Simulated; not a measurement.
**Be2C (Fm-3m): H_i (8-fold void), q = +1**

How does the lattice of Be2C (Fm-3m) respond to H_i (8-fold void) at charge +1, and which states lie at the filling edge? The model is a cell of 81 host atoms with 1 H put in.

Method: plane-wave PAW DFT, PBE; relaxation and single points of a defect supercell at fixed charge in a uniform background.

## (1) The structure

The cell holds 82 atoms: 54 Be, 27 C and 1 H. Its edges and angles: a = 9.182 Å, b = 9.182 Å, c = 9.182 Å, α = 60.0°, β = 60.0°, γ = 60.0°. It derives from Be2C (space group Fm-3m). Nearest the centre at fractional (0.167, 0.833, 0.833): H82 at 0.00 Å, Be22 at 1.87 Å, Be16 at 1.87 Å, Be26 at 1.87 Å, Be53 at 1.87 Å, Be20 at 1.87 Å, Be79 at 1.87 Å, Be25 at 1.87 Å. The cell carries charge +1.

Coordinates:

```xyz
82
Lattice="0.0000 6.4926 6.4926 6.4926 0.0000 6.4926 6.4926 6.4926 0.0000" Properties=species:S:1:pos:R:3 pbc="T T T"
Be    3.2463    3.2463    3.2463
Be    1.0821    1.0821    1.0821
C     0.0000    0.0000    0.0000
Be    5.4105    5.4105    3.2463
Be    3.2463    3.2463    1.0821
C     2.1642    2.1642    0.0000
Be    7.5747    7.5747    3.2463
Be    5.4105    5.4105    1.0821
C     4.3284    4.3284    0.0000
Be    5.4105    3.2463    5.4105
Be    3.2463    1.0821    3.2463
C     2.1642    0.0000    2.1642
Be    7.5747    5.4105    5.4105
Be    5.4105    3.2463    3.2463
C     4.3284    2.1642    2.1642
Be    9.7389    7.5747    5.4105
Be    7.5747    5.4105    3.2463
C     6.4926    4.3284    2.1642
Be    7.5747    3.2463    7.5747
Be    5.4105    1.0821    5.4105
C     4.3284    0.0000    4.3284
Be    9.7389    5.4105    7.5747
Be    7.5747    3.2463    5.4105
C     6.4926    2.1642    4.3284
Be   11.9031    7.5747    7.5747
Be    9.7389    5.4105    5.4105
C     8.6568    4.3284    4.3284
Be    3.2463    5.4105    5.4105
Be    1.0821    3.2463    3.2463
C     0.0000    2.1642    2.1642
Be    5.4105    7.5747    5.4105
Be    3.2463    5.4105    3.2463
C     2.1642    4.3284    2.1642
Be    7.5747    9.7389    5.4105
Be    5.4105    7.5747    3.2463
C     4.3284    6.4926    2.1642
Be    5.4105    5.4105    7.5747
Be    3.2463    3.2463    5.4105
C     2.1642    2.1642    4.3284
Be    7.5747    7.5747    7.5747
Be    5.4105    5.4105    5.4105
C     4.3284    4.3284    4.3284
Be    9.7389    9.7389    7.5747
Be    7.5747    7.5747    5.4105
C     6.4926    6.4926    4.3284
Be    7.5747    5.4105    9.7389
Be    5.4105    3.2463    7.5747
C     4.3284    2.1642    6.4926
Be    9.7389    7.5747    9.7389
Be    7.5747    5.4105    7.5747
C     6.4926    4.3284    6.4926
Be   11.9031    9.7389    9.7389
Be    9.7389    7.5747    7.5747
C     8.6568    6.4926    6.4926
Be    3.2463    7.5747    7.5747
Be    1.0821    5.4105    5.4105
C     0.0000    4.3284    4.3284
Be    5.4105    9.7389    7.5747
Be    3.2463    7.5747    5.4105
C     2.1642    6.4926    4.3284
Be    7.5747   11.9031    7.5747
Be    5.4105    9.7389    5.4105
C     4.3284    8.6568    4.3284
Be    5.4105    7.5747    9.7389
Be    3.2463    5.4105    7.5747
C     2.1642    4.3284    6.4926
Be    7.5747    9.7389    9.7389
Be    5.4105    7.5747    7.5747
C     4.3284    6.4926    6.4926
Be    9.7389   11.9031    9.7389
Be    7.5747    9.7389    7.5747
C     6.4926    8.6568    6.4926
Be    7.5747    7.5747   11.9031
Be    5.4105    5.4105    9.7389
C     4.3284    4.3284    8.6568
Be    9.7389    9.7389   11.9031
Be    7.5747    7.5747    9.7389
C     6.4926    6.4926    8.6568
Be   11.9031   11.9031   11.9031
Be    9.7389    9.7389    9.7389
C     8.6568    8.6568    8.6568
H    10.8210    6.4926    6.4926
```

The host's dielectric constants go in as inputs: 6.98 for the electrons alone, 14.93 with the ions, computed on the host (DFPT, PBE).

The cell's shortest repeat is 9.2 Å.

## (2) Relaxation, PBE

The atoms start from small random displacements, which break the site symmetry. Forces are taken at the zone centre alone. The cell holds 1 electron fewer than the neutral one, with a uniform background that keeps it neutral on the whole.

qp1.relax/input.yaml

```yaml
crystal:
  lattice:
    - [0.0, 2.16419706, 2.16419706]
    - [2.16419706, 0.0, 2.16419706]
    - [2.16419706, 2.16419706, 0.0]
  atoms:
    - { symbol: Be, position: [0.75, 0.75, 0.75] }
    - { symbol: Be, position: [0.25, 0.25, 0.25] }
    - { symbol: C, position: [0.0, 0.0, 0.0] }
  supercell: [3, 3, 3]
  defects:
    - { interstitial: { symbol: H, position: [0.166667, 0.833333, 0.833333] } }
total_charge: 1
basis:
  ecutwfc: 420
  xc_grid: 2
hamiltonian:
  xc: pbe
kpoints:
  mp_grid: { grid: [1, 1, 1] }
scf:
  occupations: { method: fixed }
  max_iter: 60
output:
  forces: true
  charged_corrections: { epsilon: 6.98, static_epsilon: 14.93 }
relax:
  f_tol: 0.02
  max_steps: 80
  random_displacement: { seed: 8768 }
checkpoint:
  write: "../qp1.relax.run"
  compress: false
  write_wavefunctions: true
  write_every: 100000
```

Started as:

```sh
$ dft run input.yaml --threads 2 --pin off --max-ram 3768MiB --backend cpu --events-out ev --progress --plain --runs-dir out
```

Numbers of over 12 decimals in the logs are rounded to 6 here.

The log of the run:

```text
[... repeated set-up lines and file paths are left out, and long positions are rounded to six places ...]
Engine: dft, aarch64-unknown-linux-gnu
Pseudopotentials: kind: paw
Pseudopotential: Be, paw, valence charge 2, recommended cutoff 420 eV (normal), Be.paw
Pseudopotential: C, paw, valence charge 4, recommended cutoff 420 eV (normal), C.paw
Pseudopotential: H, paw, valence charge 1, recommended cutoff 420 eV (normal), H.paw
Functional definition: PBE
  parameter kappa = 0.804
  parameter beta = 0.066725
  exchange = pbe_x(kappa = kappa, mu = beta*pi^2/3)
  correlation = pbe_c(beta = beta)
Crystal: 82 atoms, lattice volume = 547.374 Å³
Basis set: ecut = 420 eV, 10777 PW (Γ), exchange–correlation on 128×128×128 points (8 copies of the dense FFT grid, shifted against one another)
Bands: 190, of which v1, the nominal top of the filled ones, is band 108 counted from 1 (107 counted from 0)
Symmetry: 1 space group operations
k-points: 1
Non-local potential: Be, projectors of the file, l = 0: 2, l = 1: 2, l = 2: 1
Non-local potential: C, projectors of the file, l = 0: 2, l = 1: 2, l = 2: 1
Non-local potential: H, projectors of the file, l = 0: 2, l = 1: 1
PAW form: soft (Blöchl's): semilocal exchange-correlation on the pseudo side does not see the compensation charge
PAW one-centre angular grid: Be, 110 points (default); XC on 64 Gauss nodes
PAW one-centre angular grid: C, 110 points (default); XC on 64 Gauss nodes
PAW one-centre angular grid: H, 110 points (default); XC on 64 Gauss nodes
Initial density: superposition of atomic densities (neutral atoms scaled as one to the charged cell's electrons: chi_scale 0, normalization atom), corrected by the library's trained network
Initial wavefunctions: pseudopotential atomic-orbital guess
Functional: x = pbe(κ = 0.804, μ = 0.219515), c = pbe(β = 0.066725)
SCF iter   1: F=—  HF=-11811.594362 eV  |F-HF|=—  |Δ(HF+E_count)|=         —  Δρ=1.84e-2  dr2=3.75e0  ethr=1.77e-3  ⟨swp⟩=5.0  Hψ=817  notcnv=0  defer=80
preconditioner: auto → Resta (q_TF=auto, 2.337 Å⁻¹)  ε∞=3.9  [insulator: Δε(μ)=0.043 eV  Ē_g=13.709 eV  n_scr=112 (ndim 8)  ℏωp=23.3 eV  f_vac=0.000  ε∞_Penn≈3.9]
SCF iter   2: F=—  HF=-11811.058838 eV  |F-HF|=—  |Δ(HF+E_count)|=   5.36e-1  Δρ=1.74e-2  dr2=3.59e0  ethr=1.73e-3  ⟨swp⟩=3.0  Hψ=281  notcnv=0  defer=80
SCF iter   3: F=—  HF=-11810.975579 eV  |F-HF|=—  |Δ(HF+E_count)|=   8.33e-2  Δρ=1.13e-2  dr2=1.36e0  ethr=1.66e-3  ⟨swp⟩=2.0  Hψ=199  notcnv=0  defer=76
SCF iter   4: F=—  HF=-11810.829498 eV  |F-HF|=—  |Δ(HF+E_count)|=   1.46e-1  Δρ=9.19e-3  dr2=6.52e-1  ethr=6.31e-4  ⟨swp⟩=2.0  Hψ=115  notcnv=0  defer=76
SCF iter   5: F=—  HF=-11810.792546 eV  |F-HF|=—  |Δ(HF+E_count)|=   3.70e-2  Δρ=6.71e-3  dr2=2.23e-1  ethr=3.02e-4  ⟨swp⟩=1.0  Hψ=198  notcnv=0  defer=76
SCF iter   6: F=—  HF=-11810.819857 eV  |F-HF|=—  |Δ(HF+E_count)|=   2.73e-2  Δρ=8.84e-3  dr2=6.77e-1  ethr=1.03e-4  ⟨swp⟩=3.0  Hψ=222  notcnv=0  defer=78  recentre
SCF iter   7: F=—  HF=-11810.781781 eV  |F-HF|=—  |Δ(HF+E_count)|=   3.81e-2  Δρ=4.48e-3  dr2=9.31e-2  ethr=1.03e-4  ⟨swp⟩=2.0  Hψ=116  notcnv=0  defer=77
SCF iter   8: F=—  HF=-11810.832425 eV  |F-HF|=—  |Δ(HF+E_count)|=   5.06e-2  Δρ=9.42e-3  dr2=6.20e-1  ethr=4.31e-5  ⟨swp⟩=2.0  Hψ=206  notcnv=0  defer=80  recentre
SCF iter   9: F=—  HF=-11810.784957 eV  |F-HF|=—  |Δ(HF+E_count)|=   4.75e-2  Δρ=8.49e-3  dr2=5.34e-1  ethr=4.31e-5  ⟨swp⟩=3.0  Hψ=222  notcnv=0  defer=78
SCF iter  10: F=—  HF=-11810.795817 eV  |F-HF|=—  |Δ(HF+E_count)|=   1.09e-2  Δρ=1.12e-2  dr2=1.37e0  ethr=4.31e-5  ⟨swp⟩=2.0  Hψ=115  notcnv=0  defer=76  recentre
[...]
SCF iter  51: F=—  HF=-11810.773641 eV  |F-HF|=—  |Δ(HF+E_count)|=   3.14e-6  Δρ=6.79e-3  dr2=4.10e-1  ethr=2.15e-5  ⟨swp⟩=1.0  Hψ=114  notcnv=0  defer=76
SCF iter  52: F=—  HF=-11810.773673 eV  |F-HF|=—  |Δ(HF+E_count)|=   3.20e-5  Δρ=6.03e-3  dr2=3.21e-1  ethr=2.15e-5  ⟨swp⟩=1.0  Hψ=114  notcnv=0  defer=76
SCF iter  53: F=—  HF=-11810.773647 eV  |F-HF|=—  |Δ(HF+E_count)|=   2.65e-5  Δρ=5.58e-3  dr2=2.57e-1  ethr=2.15e-5  ⟨swp⟩=1.0  Hψ=114  notcnv=0  defer=76
SCF iter  54: F=—  HF=-11810.773634 eV  |F-HF|=—  |Δ(HF+E_count)|=   1.28e-5  Δρ=4.98e-3  dr2=2.00e-1  ethr=2.15e-5  ⟨swp⟩=1.0  Hψ=114  notcnv=0  defer=76
SCF iter  55: F=—  HF=-11810.773649 eV  |F-HF|=—  |Δ(HF+E_count)|=   1.53e-5  Δρ=6.61e-3  dr2=3.12e-1  ethr=2.15e-5  ⟨swp⟩=1.0  Hψ=114  notcnv=0  defer=76
SCF iter  56: F=—  HF=-11810.773653 eV  |F-HF|=—  |Δ(HF+E_count)|=   3.31e-6  Δρ=6.90e-3  dr2=3.94e-1  ethr=2.15e-5  ⟨swp⟩=1.0  Hψ=114  notcnv=0  defer=76
SCF iter  57: F=—  HF=-11810.773626 eV  |F-HF|=—  |Δ(HF+E_count)|=   2.70e-5  Δρ=3.64e-3  dr2=7.41e-2  ethr=2.15e-5  ⟨swp⟩=1.0  Hψ=114  notcnv=0  defer=76
SCF iter  58: F=—  HF=-11810.773958 eV  |F-HF|=—  |Δ(HF+E_count)|=   3.33e-4  Δρ=4.58e-3  dr2=1.52e-1  ethr=2.15e-5  ⟨swp⟩=1.0  Hψ=308  notcnv=0
SCF iter  59: F=—  HF=-11810.773958 eV  |F-HF|=—  |Δ(HF+E_count)|=   3.01e-7  Δρ=3.45e-3  dr2=5.94e-2  ethr=2.15e-5  ⟨swp⟩=1.0  Hψ=308  notcnv=0
SCF iter  60: F=—  HF=-11810.774117 eV  |F-HF|=—  |Δ(HF+E_count)|=   1.59e-4  Δρ=6.62e-3  dr2=3.92e-1  ethr=2.15e-5  ⟨swp⟩=1.0  Hψ=308  notcnv=0  recentre
Error: did not converge after 60 iterations: dr2 = 3.92e-1 (threshold 1.00e-5), under the density mixer `msr1`, which `scf.mixing.algorithm: auto` chose by the deck's other keys (type `scf.mixing.algorithm: msr1` to keep it); [...]
```

Elapsed: 16 s, on 2 threads of Arm Neoverse V2, shared host; peak memory 0.62 GiB.

Residual by cycle:

cycle, log10 residual and a bar from the least value:
```
        1        0.6 ##############################
        6       -0.2 ################
       12       -1.0 
       17       -0.4 ###########
       22       -0.4 ############
       28       -0.4 ############
       33       -0.8 ###
       39       -0.3 ############
       44       -0.6 ########
       49       -0.6 ########
       55       -0.5 #########
       60       -0.4 ###########
```

No converged result was reached; the numbers in the log don't describe the system.

After 60 cycles the residual stands at 0.39, against 0.052 at cycle 31 and a least value of 0.046. The cap of 60 cycles in the input ended the loop.

The program's message: “Error: did not converge after 60 iterations: dr2 = 3.92e-1 (threshold 1.00e-5), under the density mixer `msr1`, which `scf.mixing.algorithm: auto` chose by the deck's other keys (type `scf.mixing.algo …”

## (3) Relaxing the atoms

The atoms start from small random displacements, which break the site symmetry. Forces are taken at the zone centre alone. The cell holds 1 electron fewer than the neutral one, with a uniform background that keeps it neutral on the whole.

The mend: a small smearing, so that levels that cross can share an electron.

qp1.relax_smeared/input.yaml, as its differences from qp1.relax/input.yaml of step 2:

```diff
@@ -21,3 +21,3 @@
 scf:
-  occupations: { method: fixed }
+  occupations: { method: fermi_dirac, width: 0.01 }
   max_iter: 60
@@ -31,3 +31,3 @@
 checkpoint:
-  write: "../qp1.relax.run"
+  write: "../qp1.relax_smeared.run"
   compress: false
```

The log of the run:

```text
[...]
Crystal: 82 atoms, lattice volume = 547.374 Å³
Basis set: ecut = 420 eV, 10777 PW (Γ), exchange–correlation on 128×128×128 points (8 copies of the dense FFT grid, shifted against one another)
Bands: 190, of which v1, the nominal top of the filled ones, is band 108 counted from 1 (107 counted from 0)
Symmetry: 1 space group operations
k-points: 1
[...]
SCF iter   1: F=—  HF=-11811.598818 eV  |F-HF|=—  |Δ(HF+E_count)|=         —  Δρ=1.81e-2  dr2=3.68e0  ethr=1.77e-3  ⟨swp⟩=10.0  Hψ=1128  notcnv=0  defer=33
[...]
SCF iter  16: F=-11810.802022 eV  HF=-11810.802026 eV  |F-HF|=3.47e-6  |Δ(HF+E_count)|=   1.49e-6  Δρ=1.88e-5  dr2=4.08e-6  ethr=4.63e-9  ⟨swp⟩=2.0  Hψ=309  notcnv=0
SCF 1 converged in 16 iterations: F = -11810.802022 eV  dr2 = 4.08e-6
[...]
relax step   1: F+E_penalty+E_count = -11810.80202246 eV  Δ(F+E_penalty+E_count) = +0.000e0 eV  max|allowed force component| = 2.082e0 eV/Å  Δτ_max = 0.0000 Å  (16 SCF iters, dr2 threshold 1.00e-5 eV, accepted)
[... the SCF cycles and remarks between the steps are left out from here to the last step ...]
relax step   2: F+E_penalty+E_count = -11813.85038046 eV  Δ(F+E_penalty+E_count) = -3.048e0 eV  max|allowed force component| = 1.020e0 eV/Å  Δτ_max = 0.0991 Å  (9 SCF iters, dr2 threshold 1.00e-4 eV, accepted)
relax step   3: F+E_penalty+E_count = -11815.17170948 eV  Δ(F+E_penalty+E_count) = -1.321e0 eV  max|allowed force component| = 3.011e-1 eV/Å  Δτ_max = 0.0935 Å  (6 SCF iters, dr2 threshold 6.50e-5 eV, accepted)
relax step   4: F+E_penalty+E_count = -11814.60164286 eV  Δ(F+E_penalty+E_count) = +5.701e-1 eV  max|allowed force component| = 7.578e-1 eV/Å  Δτ_max = 0.0868 Å  (6 SCF iters, dr2 threshold 7.91e-6 eV, rejected (line search))
relax step   5: F+E_penalty+E_count = -11815.22024591 eV  Δ(F+E_penalty+E_count) = -4.854e-2 eV  max|allowed force component| = 9.245e-2 eV/Å  Δτ_max = 0.0204 Å  (8 SCF iters, accepted)
relax step   6: F+E_penalty+E_count = -11815.23293856 eV  Δ(F+E_penalty+E_count) = -1.269e-2 eV  max|allowed force component| = 9.915e-2 eV/Å  Δτ_max = 0.0298 Å  (5 SCF iters, dr2 threshold 7.46e-7 eV, accepted)
relax step   7: F+E_penalty+E_count = -11815.23935143 eV  Δ(F+E_penalty+E_count) = -6.413e-3 eV  max|allowed force component| = 5.168e-2 eV/Å  Δτ_max = 0.0122 Å  (5 SCF iters, dr2 threshold 9.27e-7 eV, accepted)
relax step   8: F+E_penalty+E_count = -11815.24127020 eV  Δ(F+E_penalty+E_count) = -1.919e-3 eV  max|allowed force component| = 2.076e-2 eV/Å  Δτ_max = 0.0036 Å  (5 SCF iters, dr2 threshold 7.26e-7 eV, accepted)
relax step   9: F+E_penalty+E_count = -11815.23978038 eV  Δ(F+E_penalty+E_count) = +1.490e-3 eV  max|allowed force component| = 3.613e-2 eV/Å  Δτ_max = 0.0088 Å  (5 SCF iters, rejected (line search))
SCF iter   1: F=—  HF=-11815.241886 eV  |F-HF|=—  |Δ(HF+E_count)|=         —  Δρ=8.12e-4  dr2=2.47e-3  ethr=1.18e-5  ⟨swp⟩=4.0  Hψ=424  notcnv=0  defer=76
[...]
SCF iter   5: F=-11815.241493 eV  HF=-11815.241493 eV  |F-HF|=5.81e-9  |Δ(HF+E_count)|=   4.77e-7  Δρ=2.81e-6  dr2=2.72e-8  ethr=4.63e-11  ⟨swp⟩=3.0  Hψ=523  notcnv=0
SCF 10 converged in 5 iterations: F = -11815.241493 eV  dr2 = 2.72e-8
relax step  10: F+E_penalty+E_count = -11815.24149285 eV  Δ(F+E_penalty+E_count) = -2.227e-4 eV  max|allowed force component| = 8.302e-3 eV/Å  Δτ_max = 0.0044 Å  (5 SCF iters, accepted)
NSCF: frozen V_eff on 1 k-points
the band table was solved once a step of the walk had ended and its energy, with any forces and stress, was formed, with the checks that follow a solve (1051 applications of the Hamiltonian). They found nothing against the state; [...]
SCF converged after 5 iterations
Free energy (F): -11815.241493 eV
[...]
Internal energy: -11815.239919 eV  (E = F + TS)
E sigma→0 (E₀):  -11815.240706 eV
Entropy (-TS):   -0.001574 eV (-0.019 meV/atom)
Fermi energy:    9.706306 eV
[...]
--- Forces (eV/Å), atoms counted from 1 ---
  atom   1  Be    -0.00130539     0.00000573     0.00092540
  atom   2  Be     0.00119005    -0.00247637    -0.00149563
  [... 5 atoms left out ...]
  atom   8  Be    -0.00094922    -0.00811757    -0.00099964
  [... 7 atoms left out ...]
  atom  16  Be     0.00823395    -0.00202500     0.00830223
  [... 3 atoms left out ...]
  atom  20  Be    -0.00664388    -0.00324954    -0.00332332
  [... 1 atom left out ...]
  atom  22  Be     0.00540497     0.00630701     0.00167257
  [... 2 atoms left out ...]
  atom  25  Be    -0.00382833     0.00062786    -0.00720128
  atom  26  Be     0.00406334     0.00673283     0.00443492
  [... 26 atoms left out ...]
  atom  53  Be    -0.00580537    -0.00361656    -0.00668313
  atom  54  C     -0.00329638     0.00089337     0.00218576
  [... 24 atoms left out ...]
  atom  79  Be     0.00152267     0.00649678     0.00404157
  [... 2 atoms left out ...]
  atom  82  H     -0.00040293     0.00146253     0.00185697
  max |Σ_I F_I| component: 3.12e-5 eV/Å
--- Charged-cell corrections in eV (Makov–Payne, q = +1.000 e, ε = 14.930) ---
  F (periodic)     = -11815.241493  (uncorrected; the corrections below are reported, never added to it)
  E_corr1          = +0.170271  (monopole, q²α_M/2εL)
  F Makov-Payne    = -11815.071222  (F + E_corr1; no measured alignment; for a localised charge, not one spread in a band: unchecked)
  no potential alignment in this run, which stands beside a crystal: run the host's input off dft write-host-input, and read the two finished runs by dft place-levels (neither reads a slab, a wire or a sheet, whose cell leaves a vacuum)
--- Band table (eV) ---
[...]
--- Relaxed structure (10 steps of the walk, 8 accepted, 0 SCFs on fresh bases) ---
  F+E_penalty+E_count = -11815.24149285 eV   max|allowed force component| = 8.302e-3 eV/Å
  atoms:
    - { symbol: Be, position: [0.249584, 0.248616, 0.249423] }
    - { symbol: Be, position: [0.083604, 0.083528, 0.084338] }
    [... 5 atoms left out ...]
    - { symbol: Be, position: [0.085911, 0.077113, 0.752780] }
    [... 7 atoms left out ...]
    - { symbol: Be, position: [0.247715, 0.588081, 0.914598] }
    [... 3 atoms left out ...]
    - { symbol: Be, position: [0.085829, 0.751953, 0.078105] }
    [... 1 atom left out ...]
    - { symbol: Be, position: [0.247687, 0.913744, 0.588969] }
    [... 2 atoms left out ...]
    - { symbol: Be, position: [0.246594, 0.912724, 0.913448] }
    - { symbol: Be, position: [0.086902, 0.752978, 0.753771] }
    [... 26 atoms left out ...]
    - { symbol: Be, position: [0.411206, 0.751951, 0.752722] }
    - { symbol: C, position: [0.337517, 0.662056, 0.662869] }
    [... 24 atoms left out ...]
    - { symbol: Be, position: [0.922147, 0.913752, 0.914537] }
    [... 2 atoms left out ...]
    - { symbol: H, position: [0.166644, 0.832931, 0.833612] }
```

The job ended after 51 s (2 threads; peak memory 0.68 GiB).

Relaxation path:

```tsv
step	energy less that of the first step (eV)	largest force component (eV/Å)
1	0.0000	2.0824
2	-3.0484	1.0195
3	-4.3697	0.3011
4	-3.7996	0.7578
5	-4.4182	0.0925
6	-4.4309	0.0992
7	-4.4373	0.0517
8	-4.4392	0.0208
9	-4.4378	0.0361
10	-4.4395	0.0083
```

Relaxation steps 4, 9 were tried and not accepted.

The atoms that moved most (Å, from the sites as typed, ahead of the random displacement, the mean shift of all atoms taken out):

```tsv
atom	dx	dy	dz	length
Be26	0.045	0.045	0.045	0.079
Be25	-0.045	-0.045	-0.045	0.078
C3	0.054	0.000	0.000	0.054
C36	0.000	0.000	0.053	0.053
C9	0.000	-0.053	0.000	0.053
C21	0.000	0.000	-0.053	0.053
C48	0.000	0.053	0.000	0.053
C54	-0.053	0.000	0.000	0.053
```

The largest force component ends at 0.0083 eV/Å, within the tolerance of 0.02 eV/Å. The energy fell by 4.44 eV, counted from the randomly displaced start.

Neighbours of H82 at the end:

```tsv
atom	distance (Å)
Be26	1.796
Be25	1.796
Be8	1.831
Be20	1.833
Be79	1.833
Be53	1.834
Be22	1.834
Be16	1.836
```

[end of part 1 of 2]

[Logs are printed without paths, hosts, clocks, repeated set-up lines and the standing remarks that a program may print on its own settings, such as how far it seeks lower states.]

[Hosts, paths, dates, database ids (printed as entryN), source tags and the programs' standing remarks are cut or masked in the printed files.]

[A defect's name tells the site on which it was built; relaxed atoms can leave that site.]

[For some hosts the program warned that the k-mesh of the response run may be too coarse for force constants and the static dielectric constant; such warnings are not shown here.]
